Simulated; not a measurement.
# Ni_Si (+1) in a 72-atom cell of SiO2 (P3_121)

How does the lattice of SiO2 (P3_121) respond to Ni_Si at charge +1, and which states lie at the filling edge? The model is a cell of 72 host atoms with 1 Si taken out and 1 Ni put in.

Method: plane-wave PAW DFT, r2SCAN; relaxation and single points of a defect supercell at fixed charge in a uniform background.

## 1. Starting point

The cell holds 72 atoms: 23 Si, 48 O and 1 Ni. Cell: a = 9.842 Å, b = 9.842 Å, c = 10.833 Å, α = 90.0°, β = 90.0°, γ = 120.0°. It derives from SiO2 (space group P3_121). Nearest the centre at fractional (0.266, 0.266, 0.500): Ni10 at 0.00 Å, O9 at 1.61 Å, O14 at 1.61 Å, O16 at 1.62 Å, O4 at 1.62 Å, Si30 at 3.06 Å, Si38 at 3.06 Å, Si12 at 3.06 Å. The cell carries charge +1.

Screening for the image-charge correction: ε∞ = (2.49, 2.49, 2.52), ε0 = (4.64, 4.64, 4.86), computed on the host (DFPT, PBEsol, on the r2SCAN cell), and a cell off the functional's own equilibrium shifts the ionic part.

The cell's shortest repeat is 9.8 Å.

Spin is on, and the cell's moment is fixed at 1 μB.

## 2. Relaxation, r2SCAN

Each atom starts 0.05 Å or so off its site in a random direction: a symmetric start keeps its symmetry, and would miss off-centre moves and Jahn–Teller distortions. Forces are taken at one point at (¼, ¼, ¼). The cell holds 1 electron fewer than the neutral one, with a uniform background that keeps it neutral on the whole. The electron count is odd, so at least one spin is unpaired; this run locks the moment at 1 μB.

qp1_M1.relax/input.yaml reads:

```yaml
crystal:
  lattice:
    - [9.84220413, 0.0, 0.0]
    - [-4.92110207, 8.52359881, 0.0]
    - [0.0, 0.0, 10.83306953]
  atoms:
    - { symbol: Si, position: [0.26551436, 0.26551436, 0.0] }
    - { symbol: Si, position: [0.0, 0.23448564, 0.33333333] }
    - { symbol: Si, position: [0.23448564, 0.0, 0.16666667] }
    - { symbol: O, position: [0.13451903, 0.2066065, 0.39229212] }
    - { symbol: O, position: [0.2933935, 0.42791253, 0.05895878] }
    - { symbol: O, position: [0.07208747, 0.36548097, 0.22562545] }
    - { symbol: O, position: [0.2066065, 0.13451903, 0.10770788] }
    - { symbol: O, position: [0.36548097, 0.07208747, 0.27437455] }
    - { symbol: O, position: [0.42791253, 0.2933935, 0.44104122] }
    - { symbol: Ni, position: [0.26551436, 0.26551436, 0.5], spin: 1.0 }
    - { symbol: Si, position: [0.0, 0.23448564, 0.83333333] }
    - { symbol: Si, position: [0.23448564, 0.0, 0.66666667] }
    - { symbol: O, position: [0.13451903, 0.2066065, 0.89229212] }
    - { symbol: O, position: [0.2933935, 0.42791253, 0.55895878] }
    - { symbol: O, position: [0.07208747, 0.36548097, 0.72562545] }
    - { symbol: O, position: [0.2066065, 0.13451903, 0.60770788] }
    - { symbol: O, position: [0.36548097, 0.07208747, 0.77437455] }
    - { symbol: O, position: [0.42791253, 0.2933935, 0.94104122] }
    - { symbol: Si, position: [0.26551436, 0.76551436, 0.0] }
    - { symbol: Si, position: [0.0, 0.73448564, 0.33333333] }
    - { symbol: Si, position: [0.23448564, 0.5, 0.16666667] }
    - { symbol: O, position: [0.13451903, 0.7066065, 0.39229212] }
    - { symbol: O, position: [0.2933935, 0.92791253, 0.05895878] }
    - { symbol: O, position: [0.07208747, 0.86548097, 0.22562545] }
    - { symbol: O, position: [0.2066065, 0.63451903, 0.10770788] }
    - { symbol: O, position: [0.36548097, 0.57208747, 0.27437455] }
    - { symbol: O, position: [0.42791253, 0.7933935, 0.44104122] }
    - { symbol: Si, position: [0.26551436, 0.76551436, 0.5] }
    - { symbol: Si, position: [0.0, 0.73448564, 0.83333333] }
    - { symbol: Si, position: [0.23448564, 0.5, 0.66666667] }
    - { symbol: O, position: [0.13451903, 0.7066065, 0.89229212] }
    - { symbol: O, position: [0.2933935, 0.92791253, 0.55895878] }
    - { symbol: O, position: [0.07208747, 0.86548097, 0.72562545] }
    - { symbol: O, position: [0.2066065, 0.63451903, 0.60770788] }
    - { symbol: O, position: [0.36548097, 0.57208747, 0.77437455] }
    - { symbol: O, position: [0.42791253, 0.7933935, 0.94104122] }
    - { symbol: Si, position: [0.76551436, 0.26551436, 0.0] }
    - { symbol: Si, position: [0.5, 0.23448564, 0.33333333] }
    - { symbol: Si, position: [0.73448564, 0.0, 0.16666667] }
    - { symbol: O, position: [0.63451903, 0.2066065, 0.39229212] }
    - { symbol: O, position: [0.7933935, 0.42791253, 0.05895878] }
    - { symbol: O, position: [0.57208747, 0.36548097, 0.22562545] }
    - { symbol: O, position: [0.7066065, 0.13451903, 0.10770788] }
    - { symbol: O, position: [0.86548097, 0.07208747, 0.27437455] }
    - { symbol: O, position: [0.92791253, 0.2933935, 0.44104122] }
    - { symbol: Si, position: [0.76551436, 0.26551436, 0.5] }
    - { symbol: Si, position: [0.5, 0.23448564, 0.83333333] }
    - { symbol: Si, position: [0.73448564, 0.0, 0.66666667] }
    - { symbol: O, position: [0.63451903, 0.2066065, 0.89229212] }
    - { symbol: O, position: [0.7933935, 0.42791253, 0.55895878] }
    - { symbol: O, position: [0.57208747, 0.36548097, 0.72562545] }
    - { symbol: O, position: [0.7066065, 0.13451903, 0.60770788] }
    - { symbol: O, position: [0.86548097, 0.07208747, 0.77437455] }
    - { symbol: O, position: [0.92791253, 0.2933935, 0.94104122] }
    - { symbol: Si, position: [0.76551436, 0.76551436, 0.0] }
    - { symbol: Si, position: [0.5, 0.73448564, 0.33333333] }
    - { symbol: Si, position: [0.73448564, 0.5, 0.16666667] }
    - { symbol: O, position: [0.63451903, 0.7066065, 0.39229212] }
    - { symbol: O, position: [0.7933935, 0.92791253, 0.05895878] }
    - { symbol: O, position: [0.57208747, 0.86548097, 0.22562545] }
    - { symbol: O, position: [0.7066065, 0.63451903, 0.10770788] }
    - { symbol: O, position: [0.86548097, 0.57208747, 0.27437455] }
    - { symbol: O, position: [0.92791253, 0.7933935, 0.44104122] }
    - { symbol: Si, position: [0.76551436, 0.76551436, 0.5] }
    - { symbol: Si, position: [0.5, 0.73448564, 0.83333333] }
    - { symbol: Si, position: [0.73448564, 0.5, 0.66666667] }
    - { symbol: O, position: [0.63451903, 0.7066065, 0.89229212] }
    - { symbol: O, position: [0.7933935, 0.92791253, 0.55895878] }
    - { symbol: O, position: [0.57208747, 0.86548097, 0.72562545] }
    - { symbol: O, position: [0.7066065, 0.63451903, 0.60770788] }
    - { symbol: O, position: [0.86548097, 0.57208747, 0.77437455] }
    - { symbol: O, position: [0.92791253, 0.7933935, 0.94104122] }
  host:
    repeats: [2, 2, 2]
    atoms:
      - { symbol: Si, position: [0.53102872, 0.53102872, 0.0] }
      - { symbol: Si, position: [0.0, 0.46897128, 0.66666667] }
      # ... 7 more atoms of the perfect host
total_charge: 1
basis:
  ecutwfc: 500
  xc_grid: 2
hamiltonian:
  xc: r2scan
  pseudopotentials: { kind: paw, paw: { folder: soft_1 } }
kpoints:
  mp_grid: { grid: [1, 1, 1], shift: [0.25, 0.25, 0.25] }
magnetization:
  spin_polarized: true
  initial_magnetization: 1
  spin_locking: { lock_magnetization: hard }
scf:
  occupations: { method: fixed }
  max_iter: 80
output:
  forces: true
  charged_corrections:
    epsilon: [2.49, 2.49, 2.52]
    static_epsilon: [4.64, 4.64, 4.86]
    defect_position: [0.265514, 0.265514, 0.5]
relax:
  f_tol: 0.02
  max_steps: 80
  random_displacement: { amplitude: 0.05, seed: 3710 }
checkpoint:
  write: "../qp1_M1.relax.run"
  compress: false
  write_wavefunctions: true
  write_every: 100000
```

Started as:

```console
dft run input.yaml --threads 4 --pin off --max-ram 15073MiB --backend cpu --events-out ev --progress --plain --runs-dir out
```

Numbers of over 12 decimals in the logs are rounded to 6 here.

The program printed:

```text
[... repeated set-up lines and file paths are left out, and long positions are rounded to six places ...]
Warning: This run holds its total moment fixed (magnetization.spin_locking.lock_magnetization: hard) and mixes its density by anderson or broyden (scf.mixing.algorithm, typed or taken by auto). [...]
Engine: dft, aarch64-unknown-linux-gnu
Pseudopotentials: kind: paw
Pseudopotential: Si, paw, valence charge 4, recommended cutoff 500 eV (meta_gga), soft_1/Si.paw
Pseudopotential: O, paw, valence charge 6, recommended cutoff 500 eV (meta_gga), soft_1/O.paw
Pseudopotential: Ni, paw, valence charge 18, recommended cutoff 500 eV (meta_gga), soft_1/Ni.paw
Functional definition: r2SCAN
  parameter k0 = 0.174
  parameter k1 = 0.065
  parameter a1 = 4.9479
  exchange = r2scan_x(k0 = k0, k1 = k1, a1 = a1)
  correlation = r2scan_c
Crystal: 72 atoms, lattice volume = 908.797 Å³
Basis set: ecut = 500 eV, 23025 PW (Γ), exchange–correlation on 144×144×160 points (8 copies of the dense FFT grid, shifted against one another)
Bands: 271, of which v1, the nominal top of the filled ones, is band 199 counted from 1 (198 counted from 0)
Symmetry: 1 space group operations
k-points: 1
Non-local potential: Si, projectors of the file, l = 0: 2, l = 1: 2, l = 2: 1
Non-local potential: O, projectors of the file, l = 0: 2, l = 1: 2, l = 2: 1
Non-local potential: Ni, projectors of the file, l = 0: 3, l = 1: 2, l = 2: 3, l = 3: 1
PAW form: soft (Blöchl's): semilocal exchange-correlation on the pseudo side does not see the compensation charge
PAW frozen core: Si, regenerated for the run's functional (the file was generated under x = pbe(κ = 0.804, μ = 0.219515), c = pbe(β = 0.066725))
PAW frozen core: O, regenerated for the run's functional (the file was generated under x = pbe(κ = 0.804, μ = 0.219515), c = pbe(β = 0.066725))
PAW frozen core: Ni, regenerated for the run's functional (the file was generated under x = pbe(κ = 0.804, μ = 0.219515), c = pbe(β = 0.066725))
PAW one-centre angular grid: Si, 302 points (default); XC on 160 Gauss nodes
PAW one-centre angular grid: O, 302 points (default); XC on 160 Gauss nodes
PAW one-centre angular grid: Ni, 590 points (default); XC on 160 Gauss nodes
Initial density: superposition of atomic densities (chi_scale 0.1, normalization cell, long waves kept (reshape's long-wave potential 0.50 eV rms))
Starting moments: Σ|m| = 1 μB on 1 of 72 sites
Initial wavefunctions: pseudopotential atomic-orbital guess
Functional: x = r2scan, c = r2scan; τ floored in thin density (d = 2e-4 eV/Å³)
SCF iter   1: F=—  HF=-47968.795045 eV  |F-HF|=—  |Δ(HF+E_count)|=         —  Δρ=9.87e-2 (↑7.90e-2 ↓9.87e-2)  dr2=3.25e2  dr2_τ=3.86e0  dr2_m=2.07e0  M=1.000 μB ∫|m|=1.068 μB  β_m=1.20  ethr=3.10e-3  ⟨swp⟩=4.0  Hψ=1966  notcnv=0  defer=140
preconditioner: auto → Resta (q_TF=auto, 2.377 Å⁻¹)  ε∞=2.6  [insulator: Δε(μ)=0.038 eV  Ē_g=19.164 eV  n_scr=212 (ndim 8)  ℏωp=24.3 eV  f_vac=0.006  ε∞_Penn≈2.6]
spin=Collinear: Resta preconditioning applied to the charge; magnetization (m = ρ↑ − ρ↓) channel mixes plain (no charge-response kernel on spin).
SCF iter   2: F=—  HF=-47928.298634 eV  |F-HF|=—  |Δ(HF+E_count)|=    4.05e1  Δρ=7.12e-2 (↑4.60e-2 ↓7.12e-2)  dr2=9.45e1  dr2_τ=6.75e-1  dr2_m=2.68e0  M=1.000 μB ∫|m|=1.289 μB  β_m=1.20  ethr=3.10e-3  ⟨swp⟩=5.0  Hψ=1379  notcnv=0  defer=140  κ⁻¹=1.0e0(r=1)
SCF iter   3: F=—  HF=-47918.870841 eV  |F-HF|=—  |Δ(HF+E_count)|=    9.43e0  Δρ=2.98e-2 (↑2.73e-2 ↓2.98e-2)  dr2=2.70e1  dr2_τ=3.27e-1  dr2_m=1.26e-1  M=1.000 μB ∫|m|=1.215 μB  β_m=1.20  ethr=3.10e-3  ⟨swp⟩=4.5  Hψ=1291  notcnv=0  defer=140  κ⁻¹=6.6e-2(r=2)
SCF iter   4: F=—  HF=-47917.235253 eV  |F-HF|=—  |Δ(HF+E_count)|=    1.64e0  Δρ=2.02e-2 (↑1.84e-2 ↓2.02e-2)  dr2=9.67e0  dr2_τ=1.26e-1  dr2_m=5.45e-2  M=1.000 μB ∫|m|=1.248 μB  β_m=1.20  ethr=3.10e-3  ⟨swp⟩=3.0  Hψ=913  notcnv=0  defer=140  κ⁻¹=1.8e-2(r=3)
SCF iter   5: F=—  HF=-47917.575426 eV  |F-HF|=—  |Δ(HF+E_count)|=   3.40e-1  Δρ=1.13e-2 (↑1.13e-2 ↓1.04e-2)  dr2=2.23e0  dr2_τ=4.18e-2  dr2_m=1.79e-2  M=1.000 μB ∫|m|=1.405 μB  β_m=1.20  ethr=2.44e-3  ⟨swp⟩=3.0  Hψ=962  notcnv=0  defer=140  κ⁻¹=1.7e-3(r=4)
SCF iter   6: F=—  HF=-47917.878584 eV  |F-HF|=—  |Δ(HF+E_count)|=   3.03e-1  Δρ=1.03e-2 (↑1.03e-2 ↓8.59e-3)  dr2=2.13e0  dr2_τ=1.49e-2  dr2_m=2.92e-2  M=1.000 μB ∫|m|=1.315 μB  β_m=1.20  ethr=5.63e-4  ⟨swp⟩=3.0  Hψ=964  notcnv=0  defer=141  κ⁻¹=1.6e-3(r=5)
SCF iter   7: F=—  HF=-47917.925929 eV  |F-HF|=—  |Δ(HF+E_count)|=   4.73e-2  Δρ=3.26e-3 (↑2.48e-3 ↓3.26e-3)  dr2=2.02e-1  dr2_τ=3.05e-3  dr2_m=3.93e-3  M=1.000 μB ∫|m|=1.382 μB  β_m=1.20  ethr=5.36e-4  ⟨swp⟩=3.0  Hψ=622  notcnv=0  defer=141  κ⁻¹=3.5e-4(r=6)
SCF iter   8: F=—  HF=-47917.955825 eV  |F-HF|=—  |Δ(HF+E_count)|=   2.99e-2  Δρ=1.07e-3 (↑8.69e-4 ↓1.07e-3)  dr2=2.34e-2  dr2_τ=4.26e-4  dr2_m=5.66e-4  M=1.000 μB ∫|m|=1.433 μB  β_m=1.20  ethr=5.09e-5  ⟨swp⟩=2.0  Hψ=562  notcnv=0  defer=141  κ⁻¹=2.6e-5(r=7)
SCF iter   9: F=—  HF=-47917.963031 eV  |F-HF|=—  |Δ(HF+E_count)|=   7.21e-3  Δρ=5.48e-4 (↑5.48e-4 ↓5.37e-4)  dr2=6.58e-3  dr2_τ=1.48e-4  dr2_m=2.42e-4  M=1.000 μB ∫|m|=1.475 μB  β_m=1.20  ethr=5.91e-6  ⟨swp⟩=2.5  Hψ=606  notcnv=0  defer=141  κ⁻¹=4.4e-6(r=8)
[...]
relax step  10: F+E_penalty+E_count = -47921.71812735 eV  Δ(F+E_penalty+E_count) = +1.578e-3 eV  max|allowed force component| = 7.203e-2 eV/Å  Δτ_max = 0.0615 Å  (15 SCF iters, rejected (line search))
[...]
relax step  11: F+E_penalty+E_count = -47921.72027843 eV  Δ(F+E_penalty+E_count) = -5.730e-4 eV  max|allowed force component| = 1.682e-2 eV/Å  Δτ_max = 0.0194 Å  (14 SCF iters, accepted)
NSCF: frozen V_eff on 1 k-points
the band table was solved once a step of the walk had ended and its energy, with any forces and stress, was formed, with the checks that follow a solve (2894 applications of the Hamiltonian). They found nothing against the state; [...]
iter 1 solved again at ethr=3.76e-12 eV; its pass at ethr=3.10e-3 eV (dr2=1.49e-8 eV) is discarded
SCF iter   1: F=—  HF=-47921.720278 eV  |F-HF|=—  |Δ(HF+E_count)|=         —  Δρ=1.26e-6 (↑1.25e-6 ↓1.26e-6)  dr2=1.47e-8  dr2_τ=3.50e-10  dr2_m=3.37e-9  M=1.000 μB ∫|m|=1.919 μB  β_m=1.20  ethr=3.76e-12  ⟨swp⟩=3.0  Hψ=1894  notcnv=0
SCF iter   2: F=-47921.720278 eV  HF=-47921.720278 eV  |F-HF|=7.21e-8  |Δ(HF+E_count)|=   3.97e-8  Δρ=1.11e-6 (↑1.11e-6 ↓1.08e-6)  dr2=1.12e-8  dr2_τ=2.27e-10  dr2_m=2.30e-9  M=1.000 μB ∫|m|=1.919 μB  ethr=3.70e-12  ⟨swp⟩=3.0  Hψ=1245  notcnv=0
SCF 12 converged in 2 iterations: F = -47921.720278 eV  dr2 = 1.12e-8
NSCF: frozen V_eff on 1 k-points
the band table was solved once a step of the walk had ended and its energy, with any forces and stress, was formed, with the checks that follow a solve (1896 applications of the Hamiltonian). They found nothing against the state; [...]
SCF converged after 2 iterations
Stability not checked: this state was not tested for a lower state beside it, because the mixer in use, unlike msr1, does not test its closes by its own steps (another_mixer; see scf.mixing.algorithm and scf.lower_state_search)
Magnetization: 1.0000 μB (199.0000 up, 198.0000 down)
Absolute magnetization: 1.9952 μB (∫|ρ↑−ρ↓|, with the PAW one-centre terms)
Spin contamination: 0.5138 ħ² per cell (⟨S²⟩ above its minimum at these occupations)
Per-site moments (μB) at R_I (Å): [(5.806108474680976e-5, 0.665230), (0.000792334, 0.661499), (4.836951735932678e-5, 0.663972), [... 69 left out ...]
Free energy (F): -47921.720278 eV
Harris-Foulkes:  -47921.720278 eV  (|F-HF|=7.21e-8)
Internal energy: -47921.720278 eV  (E = F + TS)
E sigma→0 (E₀):  -47921.720278 eV
Fermi energy:    2.076786 (↑ 2.075201, ↓ 2.076786) eV
--- Per-component energies (eV) ---
  E_band       = -2533.453762
  E_kinetic    = 9653.247607
  E_local      = -29021.829401  (includes V_loc(G=0)·N_el)
  E_nonlocal   = 2848.275086
  E_hartree    = 11379.932039
  E_xc         = -4761.653660
  E_vxc        = -6309.633964  (∫ρ·V_xc dr)
  E_paw        = -21533.425117  (= ΣΔE_a)
  E_vpaw       = -2860.020103  (= ΣTr[D̂ρ^β])
  E_aug_tail   = 0.014100  (compensation charges beyond the density's cutoff)
  E_vtau       = 396.625907  (kinetic-family band-sum trace: ∫τ·v_τ [+ j·A + Jᵃ·Aᵃ] dr)
  E_ewald      = -16482.689730
  E_core_change = -3.591203  (= ΣΔE_core)
  E_smearing   = -0.000000  (= −TS)
  E_closure    = 0.000000  (closes the sum)
  E_deformation_potential = 11.900458  (in the stress; not in F)
  Σ components = -47921.720278   (vs F -47921.720278, Δ=0.00e0)
--- Forces (eV/Å), atoms counted from 1 ---
  atom   1  Si    -0.00659842     0.00319402     0.00313845
  atom   2  Si    -0.00844364     0.00103719    -0.00701182
  [... 1 atom left out ...]
  atom   4  O      0.00706233    -0.00432792     0.00354760
  [... 4 atoms left out ...]
  atom   9  O     -0.00645849    -0.00383281     0.00534586
  atom  10  Ni    -0.00394974     0.01149693     0.00407416
  [... 1 atom left out ...]
  atom  12  Si    -0.00058545     0.00066618     0.00386463
  [... 1 atom left out ...]
  atom  14  O      0.00712260    -0.01682073    -0.01096061
  [... 1 atom left out ...]
  atom  16  O      0.00424655    -0.00267966     0.00242560
  [... 13 atoms left out ...]
  atom  30  Si    -0.00500196     0.00511541    -0.00208894
  [... 1 atom left out ...]
  atom  32  O     -0.00005953    -0.00091970    -0.00014058
  [... 5 atoms left out ...]
  atom  38  Si     0.00661315    -0.00042589     0.00005108
  [... 34 atoms left out ...]
  max |Σ_I F_I| component: 1.62e-3 eV/Å
--- Charged-cell corrections in eV (Makov–Payne, q = +1.000 e, ε = [4.640, 4.640, 4.860]) ---
  F (periodic)     = -47921.720278  (uncorrected; the corrections below are reported, never added to it)
  E_corr1          = +0.447975  (monopole, q²α_M/2ε̄L, of the cell on which ε is isotropic)
  F Makov-Payne    = -47921.272304  (F + E_corr1; no measured alignment; for a localised charge, not one spread in a band: unchecked)
  no potential alignment in this run, which stands beside a crystal: run the host's input off dft write-host-input, and read the two finished runs by dft place-levels (neither reads a slab, a wire or a sheet, whose cell leaves a vacuum)
--- Band table (eV) ---
  k-point 0 ↑: bands = ["-107.5133", "-66.4353", "-66.3410", "-66.2009", [... 263 left out ...] "14.9315", "14.9950", "15.0215", "15.0836"]
  k-point 0 ↓: bands = ["-106.0490", "-65.1514", "-64.9104", "-64.6715", [... 263 left out ...] "14.9399", "15.0013", "15.0398", "15.0946"]
--- Relaxed structure (11 steps of the walk, 9 accepted, 0 SCFs on fresh bases) ---
  F+E_penalty+E_count = -47921.72027843 eV   max|allowed force component| = 1.682e-2 eV/Å
  atoms:
    - { symbol: Si, position: [0.267333, 0.267655, 0.000473] }
    - { symbol: Si, position: [-0.000756, 0.233771, 0.331453] }
    [... 1 atom left out ...]
    - { symbol: O, position: [0.139265, 0.195638, 0.377284] }
    [... 4 atoms left out ...]
    - { symbol: O, position: [0.441438, 0.284289, 0.446493] }
    - { symbol: Ni, position: [0.268060, 0.267082, 0.500134] }
    [... 1 atom left out ...]
    - { symbol: Si, position: [0.232920, -0.000828, 0.671398] }
    [... 1 atom left out ...]
    - { symbol: O, position: [0.270493, 0.437891, 0.545267] }
    [... 1 atom left out ...]
    - { symbol: O, position: [0.207463, 0.148928, 0.630378] }
    [... 13 atoms left out ...]
    - { symbol: Si, position: [0.224577, 0.505021, 0.669683] }
    [... 1 atom left out ...]
    - { symbol: O, position: [0.286688, 0.935262, 0.555278] }
    [... 5 atoms left out ...]
    - { symbol: Si, position: [0.506258, 0.225587, 0.328084] }
    [... 34 atoms left out ...]
```

Run time: 14 min. Hardware: 4 threads of Arm Neoverse V1, shared host; peak memory 3.7 GiB.

Step by step:

```csv
step,energy less that of the first step (eV),largest force component (eV/Å)
1,0.0000,4.3223
2,-2.1398,2.8026
3,-3.6707,0.5078
4,-3.7045,0.3379
5,-3.7146,0.2279
6,-3.6449,0.6608
7,-3.7386,0.0838
8,-3.7424,0.1315
9,-3.7458,0.0308
10,-3.7442,0.0720
11,-3.7463,0.0168
```

Relaxation steps 6, 10 were tried and not accepted.

The atoms that moved most (Å, from the sites as typed, ahead of the random displacement, the mean shift of all atoms taken out):

```csv
atom,dx,dy,dz,length
O14,-0.268,0.087,-0.151,0.319
O16,-0.056,0.125,0.243,0.279
O4,0.108,-0.091,-0.165,0.217
O9,0.185,-0.076,0.056,0.208
Si38,0.112,-0.074,-0.060,0.147
O34,-0.075,0.092,0.058,0.132
Si30,-0.115,0.045,0.030,0.127
O32,-0.095,0.065,-0.043,0.123
```

The largest force component ends at 0.0168 eV/Å, within the tolerance of 0.02 eV/Å. The energy fell by 3.75 eV, counted from the randomly displaced start.

Neighbours of Ni10 at the end:

```csv
atom,distance (Å)
O4,1.727
O9,1.729
O16,1.734
O14,1.739
Si2,3.095
Si12,3.099
Si30,3.169
Si38,3.177
```

(Continued in part 2 of 2.)

[Logs are printed without paths, hosts, clocks, repeated set-up lines and the standing remarks that a program may print on its own settings, such as how far it seeks lower states.]

[Hosts, paths, dates, database ids (printed as entryN), source tags and the programs' standing remarks are cut or masked in the printed files.]

[A defect's name tells the site on which it was built; relaxed atoms can leave that site.]

[For some hosts the program warned that the k-mesh of the response run may be too coarse for force constants and the static dielectric constant; such warnings are not shown here.]
